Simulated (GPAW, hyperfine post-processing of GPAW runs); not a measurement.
# Reading the 89Y spectrum of CsYMnSe3

Calculated values: DFT, revPBE+U, plane-wave PAW, GPAW setups, collinear spin, scalar-relativistic (GPAW), contact and point-dipole shifts scaled to 298 K with Θ = 0 K (a pure Curie law); spin-only moments, above the ordering temperature.

```xyz
12
Lattice="2.1279 -8.0749 0.0000 2.1279 8.0749 0.0000 0.0000 0.0000 11.0988" Properties=species:S:1:pos:R:3 pbc="T T T"
Cs    2.1279   -3.9166    8.3241
Cs    2.1279    3.9166    2.7747
Y     0.0000    0.0000    5.5494
Y     0.0000    0.0000    0.0000
Se    2.1279    7.1386    8.3241
Se    2.1279   -7.1386    2.7747
Se    2.1279   -1.8937    4.9767
Se    2.1279    1.8937    6.1221
Se    2.1279    1.8937   10.5261
Se    2.1279   -1.8937    0.5727
Mn    2.1279    0.5940    8.3241
Mn    2.1279   -0.5940    2.7747
```

89Y MAS at 9.4 T (19.7 MHz), 40 kHz, 298 K; contact and dipolar shift alone, no orbital or quadrupolar part; lines under 1.5 % of the strongest are left out. Lines of the NMR spectrum (strongest = 100):

| position (ppm) | intensity |
| --- | --- |
| -9753.9 | 1.9 |
| -7722.7 | 9.1 |
| -5691.4 | 100 |
| -3660.2 | 10 |

**Question.** Which lines are isotropic ones rather than spinning sidebands, and which Y atoms give them?

Sidebands are spaced by 2031 ppm (the spinning rate over the resonance of 19.7 MHz). An isotropic line need not be the tallest: it is the area-weighted centre of its own family of sidebands, and the one that stays put when the rate is changed. Isotropic shifts: -5691 ppm for atom 3 and the 1 atom equivalent to it (4 Mn through links of 79° (8)), reduced anisotropy -2206 ppm.

The run (GPAW, SCF, revPBE+U, spin-polarised, CsYMnSe3, 12 atoms, k-mesh 5×5×2, cutoff 500 eV) took 6.2 min on 4 MPI ranks of Arm Neoverse V1, shared host.

[Logs are printed without paths, hosts, clocks, repeated set-up lines and the standing remarks that a program may print on its own settings, such as how far it seeks lower states.]

[Hosts, paths, dates, database ids (printed as entryN), source tags and the programs' standing remarks are cut or masked in the printed files.]
